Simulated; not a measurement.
## Te_H (0) in a 108-atom cell of BeH2 (Ibam)

How does the lattice of BeH2 (Ibam) respond to Te_H at charge 0, and which states lie at the filling edge? The model is a cell of 108 host atoms with 1 H taken out and 1 Te put in.

Method: plane-wave PAW DFT, PBEsol; relaxation and single points of a defect supercell.

**1. Set-up**

The cell holds 108 atoms: 36 Be, 71 H and 1 Te. Its edges and angles: a = 11.852 Å, b = 9.625 Å, c = 7.538 Å, α = 90.0°, β = 90.0°, γ = 66.9°. It derives from BeH2 (space group Ibam). Nearest the centre at fractional (0.640, 0.540, 0.500): Te64 at 0.00 Å, Be22 at 1.44 Å, Be36 at 1.44 Å, H54 at 2.33 Å, H90 at 2.33 Å, H82 at 2.34 Å, H83 at 2.34 Å, H106 at 2.38 Å.

Known beforehand: the electronic dielectric constant, (3.63, 3.74, 3.59), and the static one, (4.37, 5.16, 5.26), computed on the host (DFPT, PBEsol).

The cell's shortest repeat is 7.5 Å.

Spin is on, and the cell's moment is fixed at 1 μB.

**2. Relaxation, PBEsol**

Each atom starts 0.05 Å or so off its site in a random direction: a symmetric start keeps its symmetry, and would miss off-centre moves and Jahn–Teller distortions. Forces are taken at the zone centre alone. The electron count is odd, so at least one spin is unpaired; this run locks the moment at 1 μB.

q0_M1.relax/input.yaml reads:

```yaml
crystal:
  lattice:
    - [7.9866523, 8.75735956, 0.0]
    - [-3.99332615, 8.75735956, 0.0]
    - [0.0, 0.0, 7.53777216]
  atoms:
    - { symbol: Be, position: [0.16666667, 0.33333333, 0.75] }
    - { symbol: Be, position: [0.16666667, 0.83333333, 0.25] }
[... 1 atom line left out ...]
    - { symbol: Be, position: [0.5, 0.5, 0.25] }
    - { symbol: Be, position: [0.83333333, 0.16666667, 0.25] }
    - { symbol: Be, position: [0.83333333, 0.66666667, 0.75] }
[... 3 atom lines left out ...]
    - { symbol: Be, position: [0.5, 0.5, 0.75] }
    - { symbol: Be, position: [0.83333333, 0.16666667, 0.75] }
    - { symbol: Be, position: [0.83333333, 0.66666667, 0.25] }
[... 3 atom lines left out ...]
    - { symbol: Be, position: [0.59560626, 0.57248724, 0.0] }
[... 5 atom lines left out ...]
    - { symbol: Be, position: [0.51645608, 0.65163742, 0.5] }
    - { symbol: Be, position: [0.84978941, 0.31830409, 0.5] }
[... 3 atom lines left out ...]
    - { symbol: Be, position: [0.48354392, 0.34836258, 0.5] }
[... 2 atom lines left out ...]
    - { symbol: Be, position: [0.81687726, 0.51502924, 0.0] }
[... 3 atom lines left out ...]
    - { symbol: Be, position: [0.40439374, 0.92751276, 0.5] }
[... 1 atom line left out ...]
    - { symbol: Be, position: [0.73772708, 0.59417942, 0.5] }
[... 2 atom lines left out ...]
    - { symbol: H, position: [0.55036187, 0.36008745, 0.65399535] }
    - { symbol: H, position: [0.55036187, 0.86008745, 0.15399535] }
[... 1 atom line left out ...]
    - { symbol: H, position: [0.88369521, 0.52675411, 0.15399535] }
[... 2 atom lines left out ...]
    - { symbol: H, position: [0.55036187, 0.36008745, 0.34600465] }
    - { symbol: H, position: [0.55036187, 0.86008745, 0.84600465] }
[... 1 atom line left out ...]
    - { symbol: H, position: [0.88369521, 0.52675411, 0.84600465] }
[... 3 atom lines left out ...]
    - { symbol: H, position: [0.38993767, 0.52051165, 0.84600465] }
    - { symbol: H, position: [0.72327101, 0.18717831, 0.84600465] }
    - { symbol: H, position: [0.72327101, 0.68717831, 0.34600465] }
[... 2 atom lines left out ...]
    - { symbol: H, position: [0.61006233, 0.47948835, 0.84600465] }
    - { symbol: H, position: [0.61006233, 0.97948835, 0.34600465] }
[... 1 atom line left out ...]
    - { symbol: H, position: [0.94339566, 0.64615502, 0.34600465] }
[... 1 atom line left out ...]
    - { symbol: H, position: [0.3071269, 0.87314396, 0.5] }
[... 1 atom line left out ...]
    - { symbol: Te, position: [0.64046023, 0.53981063, 0.5] }
    - { symbol: H, position: [0.97379356, 0.2064773, 0.5] }
[... 4 atom lines left out ...]
    - { symbol: H, position: [0.47972034, 0.70055052, 0.0] }
    - { symbol: H, position: [0.81305368, 0.36721718, 0.0] }
[... 3 atom lines left out ...]
    - { symbol: H, position: [0.35953977, 0.46018937, 0.5] }
[... 1 atom line left out ...]
    - { symbol: H, position: [0.6928731, 0.12685604, 0.5] }
    - { symbol: H, position: [0.6928731, 0.62685604, 0.0] }
[... 3 atom lines left out ...]
    - { symbol: H, position: [0.52027966, 0.79944948, 0.5] }
    - { symbol: H, position: [0.85361299, 0.46611615, 0.5] }
[... 4 atom lines left out ...]
    - { symbol: H, position: [0.38993767, 0.52051165, 0.15399535] }
    - { symbol: H, position: [0.72327101, 0.18717831, 0.15399535] }
    - { symbol: H, position: [0.72327101, 0.68717831, 0.65399535] }
[... 2 atom lines left out ...]
    - { symbol: H, position: [0.61006233, 0.47948835, 0.15399535] }
    - { symbol: H, position: [0.61006233, 0.97948835, 0.65399535] }
[... 1 atom line left out ...]
    - { symbol: H, position: [0.94339566, 0.64615502, 0.65399535] }
[... 3 atom lines left out ...]
    - { symbol: H, position: [0.44963813, 0.63991255, 0.65399535] }
    - { symbol: H, position: [0.78297146, 0.30657922, 0.65399535] }
[... 4 atom lines left out ...]
    - { symbol: H, position: [0.44963813, 0.63991255, 0.34600465] }
    - { symbol: H, position: [0.78297146, 0.30657922, 0.34600465] }
    - { symbol: H, position: [0.78297146, 0.80657922, 0.84600465] }
  host:
    repeats: [1, 1, 1]
    atoms:
      - { symbol: Be, position: [0.16666667, 0.33333333, 0.75] }
      - { symbol: Be, position: [0.16666667, 0.83333333, 0.25] }
      # ... 106 more atoms of the perfect host
basis:
  ecutwfc: 420
  xc_grid: 2
hamiltonian:
  xc: pbesol
kpoints:
  mp_grid: { grid: [1, 1, 1] }
magnetization:
  spin_polarized: true
  initial_magnetization: 1
  spin_locking: { lock_magnetization: hard }
scf:
  occupations: { method: fixed }
  max_iter: 60
output:
  forces: true
  charged_corrections:
    epsilon: [3.63, 3.74, 3.59]
    static_epsilon: [4.37, 5.16, 5.26]
    defect_position: [0.637657, 0.550862, 0.5]
relax:
  f_tol: 0.02
  max_steps: 80
  random_displacement: { amplitude: 0.05, seed: 4132 }
checkpoint:
  write: "../q0_M1.relax.run"
  compress: false
  write_wavefunctions: true
  write_every: 100000
```

Run with:

```bash
> dft run input.yaml --threads 2 --pin off --max-ram 3768MiB --backend cpu --events-out ev --progress --plain --runs-dir out
```

Numbers of over 12 decimals in the logs are rounded to 6 here.

Output:

```text
[... repeated set-up lines and file paths are left out, and long positions are rounded to six places ...]
Engine: dft, aarch64-unknown-linux-gnu
Pseudopotentials: kind: paw
Pseudopotential: Be, paw, valence charge 2, recommended cutoff 420 eV (normal), Be.paw
Pseudopotential: H, paw, valence charge 1, recommended cutoff 420 eV (normal), H.paw
Pseudopotential: Te, paw, valence charge 16, recommended cutoff 420 eV (normal), Te.paw
Functional definition: PBEsol
  exchange = pbesol_x
  correlation = pbesol_c
Crystal: 108 atoms, lattice volume = 790.810 Å³
Basis set: ecut = 420 eV, 15479 PW (Γ), exchange–correlation on 160×144×108 points (8 copies of the dense FFT grid, shifted against one another)
Bands: 188, of which v1, the nominal top of the filled ones, is band 80 counted from 1 (79 counted from 0)
Symmetry: 1 space group operations
k-points: 1
Non-local potential: Be, projectors of the file, l = 0: 2, l = 1: 2, l = 2: 1
Non-local potential: H, projectors of the file, l = 0: 2, l = 1: 1
Non-local potential: Te, projectors of the file, l = 0: 2, l = 1: 2, l = 2: 2, l = 3: 2
PAW form: soft (Blöchl's): semilocal exchange-correlation on the pseudo side does not see the compensation charge
PAW frozen core: Be, regenerated for the run's functional, and the local potential with it (the file was generated under x = pbe(κ = 0.804, μ = 0.219515), c = pbe(β = 0.066725))
PAW frozen core: Te, regenerated for the run's functional, and the local potential with it (the file was generated under x = pbe(κ = 0.804, μ = 0.219515), c = pbe(β = 0.066725))
PAW one-centre angular grid: Be, 110 points (default); XC on 64 Gauss nodes
PAW one-centre angular grid: H, 110 points (default); XC on 64 Gauss nodes
PAW one-centre angular grid: Te, 590 points (default); XC on 64 Gauss nodes
Initial density: superposition of atomic densities (chi_scale 0.1, normalization cell, long waves kept (reshape's long-wave potential 0.21 eV rms))
Starting moments: Σ|m| = 1 μB on 108 of 108 sites
Initial wavefunctions: pseudopotential atomic-orbital guess
Functional: x = pbesol(κ = 0.804, μ = 0.123457), c = pbesol(β = 0.046)
SCF iter   1: F=—  HF=-11262.726707 eV  |F-HF|=—  |Δ(HF+E_count)|=         —  Δρ=4.50e-2 (↑4.43e-2 ↓4.50e-2)  dr2=5.76e1  dr2_m=6.29e-2  M=1.000 μB ∫|m|=1.029 μB  β_m=0.30  ethr=3.10e-3  ⟨swp⟩=6.0  Hψ=1428  notcnv=0  defer=202
preconditioner: auto → Resta (q_TF=auto, 2.088 Å⁻¹)  ε∞=2.6  [insulator: Δε(μ)=0.515 eV  Ē_g=12.856 eV  n_scr=116 (ndim 8)  ℏωp=16.1 eV  f_vac=0.000  ε∞_Penn≈2.6]
spin=Collinear: Resta preconditioning applied to the charge; magnetization (m = ρ↑ − ρ↓) channel mixes plain (no charge-response kernel on spin).
SCF iter   2: F=—  HF=-11252.036086 eV  |F-HF|=—  |Δ(HF+E_count)|=    1.07e1  Δρ=3.10e-2 (↑3.05e-2 ↓3.10e-2)  dr2=2.77e1  dr2_m=3.46e-2  M=1.000 μB ∫|m|=1.031 μB  β_m=0.63  ethr=3.10e-3  ⟨swp⟩=2.5  Hψ=557  notcnv=0  defer=212
SCF iter   3: F=—  HF=-11242.431726 eV  |F-HF|=—  |Δ(HF+E_count)|=    9.60e0  Δρ=2.37e-3 (↑2.37e-3 ↓2.29e-3)  dr2=1.97e-1  dr2_m=4.85e-4  M=1.000 μB ∫|m|=1.084 μB  β_m=0.65  ethr=3.10e-3  ⟨swp⟩=2.5  Hψ=561  notcnv=0  defer=210
SCF iter   4: F=—  HF=-11242.466440 eV  |F-HF|=—  |Δ(HF+E_count)|=   3.47e-2  Δρ=1.06e-3 (↑1.06e-3 ↓1.04e-3)  dr2=2.69e-2  dr2_m=1.01e-4  M=1.000 μB ∫|m|=1.094 μB  β_m=0.82  ethr=1.24e-4  ⟨swp⟩=3.0  Hψ=557  notcnv=0  defer=213
SCF iter   5: F=—  HF=-11242.491803 eV  |F-HF|=—  |Δ(HF+E_count)|=   2.54e-2  Δρ=1.43e-4 (↑1.43e-4 ↓1.42e-4)  dr2=8.96e-4  dr2_m=1.46e-6  M=1.000 μB ∫|m|=1.100 μB  β_m=0.83  ethr=1.69e-5  ⟨swp⟩=3.0  Hψ=322  notcnv=0  defer=213
SCF iter   6: F=—  HF=-11242.492501 eV  |F-HF|=—  |Δ(HF+E_count)|=   6.97e-4  Δρ=3.87e-5 (↑3.85e-5 ↓3.87e-5)  dr2=6.77e-5  dr2_m=1.81e-7  M=1.000 μB ∫|m|=1.101 μB  β_m=0.87  ethr=5.63e-7  ⟨swp⟩=2.0  Hψ=538  notcnv=0  defer=213
SCF iter   7: F=-11242.492568 eV  HF=-11242.492570 eV  |F-HF|=2.61e-6  |Δ(HF+E_count)|=   6.97e-5  Δρ=1.20e-5 (↑1.12e-5 ↓1.20e-5)  dr2=8.58e-6  dr2_m=1.78e-8  M=1.000 μB ∫|m|=1.101 μB  ethr=6.29e-9  ⟨swp⟩=5.5  Hψ=857  notcnv=0
SCF 1 converged in 7 iterations: F = -11242.492568 eV  dr2 = 8.58e-6
  greatest PAW one-centre occupation: 1.005 electrons in one spin orbital (limit 2), on the Te atom at site 63 (counted from 0), in its partial waves of l = 2
relax step   1: F+E_penalty+E_count = -11242.49256776 eV  Δ(F+E_penalty+E_count) = +0.000e0 eV  max|allowed force component| = 4.368e1 eV/Å  Δτ_max = 0.0000 Å  (7 SCF iters, dr2 threshold 1.00e-5 eV, accepted)
[... the SCF cycles and remarks between the steps are left out from here to the last step ...]
relax step   2: F+E_penalty+E_count = -11256.65765515 eV  Δ(F+E_penalty+E_count) = -1.417e1 eV  max|allowed force component| = 1.681e1 eV/Å  Δτ_max = 0.1966 Å  (6 SCF iters, dr2 threshold 1.00e-4 eV, accepted)
relax step   3: F+E_penalty+E_count = -11262.62576652 eV  Δ(F+E_penalty+E_count) = -5.968e0 eV  max|allowed force component| = 5.065e0 eV/Å  Δτ_max = 0.1907 Å  (6 SCF iters, dr2 threshold 1.00e-4 eV, accepted)
relax step   4: F+E_penalty+E_count = -11264.63894930 eV  Δ(F+E_penalty+E_count) = -2.013e0 eV  max|allowed force component| = 1.230e0 eV/Å  Δτ_max = 0.1989 Å  (5 SCF iters, dr2 threshold 1.00e-4 eV, accepted)
relax step   5: F+E_penalty+E_count = -11265.14838956 eV  Δ(F+E_penalty+E_count) = -5.094e-1 eV  max|allowed force component| = 6.987e-1 eV/Å  Δτ_max = 0.2000 Å  (5 SCF iters, dr2 threshold 9.46e-5 eV, accepted)
relax step   6: F+E_penalty+E_count = -11265.25183346 eV  Δ(F+E_penalty+E_count) = -1.034e-1 eV  max|allowed force component| = 1.883e-1 eV/Å  Δτ_max = 0.2000 Å  (6 SCF iters, dr2 threshold 3.05e-5 eV, accepted)
relax step   7: F+E_penalty+E_count = -11265.27185381 eV  Δ(F+E_penalty+E_count) = -2.002e-2 eV  max|allowed force component| = 1.034e-1 eV/Å  Δτ_max = 0.0548 Å  (6 SCF iters, dr2 threshold 2.58e-6 eV, accepted)
relax step   8: F+E_penalty+E_count = -11265.27417616 eV  Δ(F+E_penalty+E_count) = -2.322e-3 eV  max|allowed force component| = 3.624e-2 eV/Å  Δτ_max = 0.0218 Å  (6 SCF iters, dr2 threshold 7.76e-7 eV, accepted)
SCF iter   1: F=—  HF=-11265.274889 eV  |F-HF|=—  |Δ(HF+E_count)|=         —  Δρ=2.37e-4 (↑2.37e-4 ↓2.31e-4)  dr2=1.20e-3  dr2_m=6.25e-6  M=1.000 μB ∫|m|=1.103 μB  β_m=0.30  ethr=7.01e-6  ⟨swp⟩=5.0  Hψ=641  notcnv=0  defer=213
SCF iter   2: F=—  HF=-11265.274713 eV  |F-HF|=—  |Δ(HF+E_count)|=   1.76e-4  Δρ=1.65e-4 (↑1.65e-4 ↓1.61e-4)  dr2=5.60e-4  dr2_m=3.71e-6  M=1.000 μB ∫|m|=1.102 μB  β_m=0.62  ethr=7.56e-7  ⟨swp⟩=1.0  Hψ=392  notcnv=0  defer=213
SCF iter   3: F=—  HF=-11265.274565 eV  |F-HF|=—  |Δ(HF+E_count)|=   1.48e-4  Δρ=1.33e-5 (↑1.33e-5 ↓1.24e-5)  dr2=3.76e-6  dr2_m=1.28e-7  M=1.000 μB ∫|m|=1.102 μB  β_m=0.66  ethr=3.52e-7  ⟨swp⟩=2.0  Hψ=323  notcnv=0  defer=208
SCF iter   4: F=—  HF=-11265.274553 eV  |F-HF|=—  |Δ(HF+E_count)|=   1.21e-5  Δρ=2.92e-6 (↑2.92e-6 ↓2.49e-6)  dr2=1.95e-7  dr2_m=1.41e-8  M=1.000 μB ∫|m|=1.102 μB  β_m=0.76  ethr=2.37e-9  ⟨swp⟩=2.0  Hψ=327  notcnv=0  defer=208
iter 5 did not close the SCF: its close was put off for a magnetic moment that had not settled (scf_convergence_deferred on its scf_iter line)
SCF iter   5: F=-11265.274553 eV  HF=-11265.274553 eV  |F-HF|=3.87e-9  |Δ(HF+E_count)|=   6.64e-8  Δρ=6.49e-7 (↑6.49e-7 ↓6.13e-7)  dr2=1.09e-8  dr2_m=5.96e-10  M=1.000 μB ∫|m|=1.102 μB  β_m=0.81  ethr=6.29e-11  ⟨swp⟩=4.0  Hψ=851  notcnv=0
SCF iter   6: F=-11265.274553 eV  HF=-11265.274553 eV  |F-HF|=2.29e-10  |Δ(HF+E_count)|=   6.76e-9  Δρ=1.79e-7 (↑1.79e-7 ↓1.69e-7)  dr2=1.06e-9  dr2_m=3.30e-11  M=1.000 μB ∫|m|=1.102 μB  ethr=6.84e-12  ⟨swp⟩=1.5  Hψ=786  notcnv=0
SCF 9 converged in 6 iterations: F = -11265.274553 eV  dr2 = 1.06e-9
relax step   9: F+E_penalty+E_count = -11265.27455258 eV  Δ(F+E_penalty+E_count) = -3.764e-4 eV  max|allowed force component| = 6.585e-3 eV/Å  Δτ_max = 0.0109 Å  (6 SCF iters, accepted)
NSCF: frozen V_eff on 1 k-points
the band table was solved once a step of the walk had ended and its energy, with any forces and stress, was formed, with the checks that follow a solve (2381 applications of the Hamiltonian). They found nothing against the state; [...]
SCF converged after 6 iterations
Stability checked in part: among states of this total moment the steps that led to this state did not find it unstable. No probe was made; neither looks for a lower state of another moment (fixed_total_moment; see scf.lower_state_search)
Magnetization: 1.0000 μB (80.0000 up, 79.0000 down)
Absolute magnetization: 1.1060 μB (∫|ρ↑−ρ↓|, with the PAW one-centre terms)
Spin contamination: 0.0021 ħ² per cell (⟨S²⟩ above its minimum at these occupations)
Per-site moments (μB) at R_I (Å): [(9.776395899837732e-5, 0.586326), (5.399756945298019e-5, 0.592212), (7.847107540937067e-5, 0.593405), [... 105 left out ...]
Free energy (F): -11265.274553 eV
Harris-Foulkes:  -11265.274553 eV  (|F-HF|=2.29e-10)
Internal energy: -11265.274553 eV  (E = F + TS)
E sigma→0 (E₀):  -11265.274553 eV
Fermi energy:    1.633475 (↑ 1.633475, ↓ 1.232557) eV
--- Per-component energies (eV) ---
  E_band       = -786.749812
  E_kinetic    = 1886.599343
  E_local      = -3694.647477  (includes V_loc(G=0)·N_el)
  E_nonlocal   = -31.265774
  E_hartree    = 1591.558326
  E_xc         = -1444.771784
  E_vxc        = -1654.149423  (∫ρ·V_xc dr)
  E_paw        = -6682.055531  (= ΣΔE_a)
  E_vpaw       = -476.312094  (= ΣTr[D̂ρ^β])
  E_aug_tail   = -0.091599  (compensation charges beyond the density's cutoff)
  E_ewald      = -2891.318000
  E_core_change = 0.717943  (= ΣΔE_core)
  E_smearing   = -0.000000  (= −TS)
  E_closure    = -0.000000  (closes the sum)
  Σ components = -11265.274553   (vs F -11265.274553, Δ=0.00e0)
--- Forces (eV/Å), atoms counted from 1 ---
  atom   1  Be    -0.00010382    -0.00038484     0.00013096
  atom   2  Be     0.00101975    -0.00013429     0.00014742
  [... 19 atoms left out ...]
  atom  22  Be    -0.00225296    -0.00194841     0.00061594
  [... 13 atoms left out ...]
  atom  36  Be    -0.00220309     0.00198674     0.00022090
  [... 17 atoms left out ...]
  atom  54  H      0.00117567     0.00069864    -0.00026284
  [... 9 atoms left out ...]
  atom  64  Te     0.00658478     0.00053504     0.00059819
  [... 17 atoms left out ...]
  atom  82  H     -0.00075141     0.00212099     0.00015551
  atom  83  H     -0.00094862     0.00109867     0.00022390
  [... 6 atoms left out ...]
  atom  90  H     -0.00054882     0.00044258     0.00016426
  [... 9 atoms left out ...]
  atom 100  H     -0.00145107    -0.00147911     0.00092230
  [... 5 atoms left out ...]
  atom 106  H     -0.00138091    -0.00204679    -0.00104216
  atom 107  H     -0.00170407     0.00081601     0.00138302
  [... 1 atom left out ...]
  max |Σ_I F_I| component: 1.24e-5 eV/Å
--- Band table (eV) ---
  k-point 0 ↑: bands = ["-34.3580", "-34.3241", "-34.2346", "-34.1159", [... 180 left out ...] "13.2139", "13.2172", "13.2846", "13.3295"]
  k-point 0 ↓: bands = ["-34.2191", "-34.2074", "-34.1186", "-34.0899", [... 180 left out ...] "13.2291", "13.2740", "13.3190", "13.3381"]
--- Relaxed structure (9 steps of the walk, 9 accepted, 0 SCFs on fresh bases) ---
  F+E_penalty+E_count = -11265.27455258 eV   max|allowed force component| = 6.585e-3 eV/Å
  atoms:
    - { symbol: Be, position: [0.169727, 0.329938, 0.754580] }
    - { symbol: Be, position: [0.164147, 0.836249, 0.250787] }
    [... 19 atoms left out ...]
    - { symbol: Be, position: [0.460144, 0.676055, 0.500776] }
    [... 13 atoms left out ...]
    - { symbol: Be, position: [0.790112, 0.583761, 0.500003] }
    [... 17 atoms left out ...]
    - { symbol: H, position: [0.744420, 0.680984, 0.351467] }
    [... 9 atoms left out ...]
    - { symbol: Te, position: [0.650817, 0.474282, 0.501562] }
    [... 17 atoms left out ...]
    - { symbol: H, position: [0.506754, 0.794141, 0.500784] }
    - { symbol: H, position: [0.905756, 0.455200, 0.499869] }
    [... 6 atoms left out ...]
    - { symbol: H, position: [0.744766, 0.681728, 0.647979] }
    [... 9 atoms left out ...]
    - { symbol: H, position: [0.402194, 0.653686, 0.657390] }
    [... 5 atoms left out ...]
    - { symbol: H, position: [0.402482, 0.653744, 0.343879] }
    - { symbol: H, position: [0.835109, 0.293371, 0.334773] }
    [... 1 atom left out ...]
```

Run time: 1.9 min. Hardware: 2 threads of Arm Neoverse V2, shared host; peak memory 1.2 GiB; 3.8 min of CPU time.

The steps of the relaxation:

```csv
step,energy less that of the first step (eV),largest force component (eV/Å)
1,0.0000,43.6795
2,-14.1651,16.8126
3,-20.1332,5.0649
4,-22.1464,1.2304
5,-22.6558,0.6987
6,-22.7593,0.1883
7,-22.7793,0.1034
8,-22.7816,0.0362
9,-22.7820,0.0066
```

The atoms that moved most (Å, from the sites as typed, ahead of the random displacement, the mean shift of all atoms taken out):

```csv
atom,dx,dy,dz,length
Be22,-0.548,-0.277,0.003,0.614
H101,0.479,0.355,0.094,0.604
Te64,0.344,-0.481,0.009,0.591
Be36,0.460,0.370,-0.002,0.590
H107,0.469,0.343,-0.087,0.587
H83,0.460,0.363,-0.003,0.586
H39,-0.384,-0.401,0.137,0.572
H45,-0.377,-0.394,-0.129,0.560
```

The largest force component ends at 0.0066 eV/Å, within the tolerance of 0.02 eV/Å. The energy fell by 22.78 eV, counted from the randomly displaced start.

Neighbours of Te64 at the end:

```csv
atom,distance (Å)
Be36,2.281
Be22,2.331
H107,2.529
H101,2.533
Be23,2.634
H57,2.709
H93,2.717
H45,2.718
H39,2.721
Be10,2.731
Be4,2.736
```

[end of part 1 of 2]

[Logs are printed without paths, hosts, clocks, repeated set-up lines and the standing remarks that a program may print on its own settings, such as how far it seeks lower states.]

[Hosts, paths, dates, database ids (printed as entryN), source tags and the programs' standing remarks are cut or masked in the printed files.]

[A defect's name tells the site on which it was built; relaxed atoms can leave that site.]

[For some hosts the program warned that the k-mesh of the response run may be too coarse for force constants and the static dielectric constant; such warnings are not shown here.]
